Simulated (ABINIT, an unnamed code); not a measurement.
Planning a run of ABINIT 10.8.3 on CsHgF3 (Pm-3m). The input:

```
acell 3*1.0 Angstrom
rprim 
  4.570000000000 0.000000000000 0.000000000000
  0.000000000000 4.570000000000 0.000000000000
  0.000000000000 0.000000000000 4.570000000000
ntypat 3
znucl 55 80 9
natom 5
typat 1 2 3 3 3
xred 
  0.000000000000 0.000000000000 0.000000000000
  0.500000000000 0.500000000000 0.500000000000
  0.000000000000 0.500000000000 0.500000000000
  0.500000000000 0.000000000000 0.500000000000
  0.500000000000 0.500000000000 0.000000000000
pp_dirpath "pseudos"
pseudos "Cs.upf, Hg.upf, F.upf"
ecut 36
ngkpt 4 4 4
nshiftk 1
shiftk 0 0 0
kptopt 1
chksymbreak 0
nband 31
occopt 1
tolvrs 1e-10
nstep 60
prtwf 0
optforces 0
optstress 0
indata_prefix "in"
outdata_prefix "out"
tmpdata_prefix "tmp"
```

```sh
OMP_NUM_THREADS=1 mpirun -n 4 abinit run.abi > log
```

How long will it take on 4 MPI ranks of Intel Xeon Platinum 8375C at 2.90GHz (Ice Lake), shared host, and how much memory?

It took 50 s; on shared hardware allow 25 s to 1.7 min. Peak host memory was 0.39 GiB.

[Paths, hosts, dates, memory and timing lines, banners, echoed tables and standing remarks are left out of the program output.]

[Logs are printed without paths, hosts, clocks, repeated set-up lines and the standing remarks that a program may print on its own settings, such as how far it seeks lower states.]

[Runs of the session that timed out or met a known fault of the program may be left out.]

[Hosts, paths, dates, database ids (printed as entryN), source tags and the programs' standing remarks are cut or masked in the printed files.]

[G0W0 gaps are taken among the corrected bands and points alone; a level outside them can change the order at an edge.]

[Where the unnamed code stands beside ABINIT at settings called matched, ABINIT's density can come from a denser mesh and the files from another edition; pairs whose starting gaps differed by over 0.03 eV were left out, so agreement reads better than it is.]
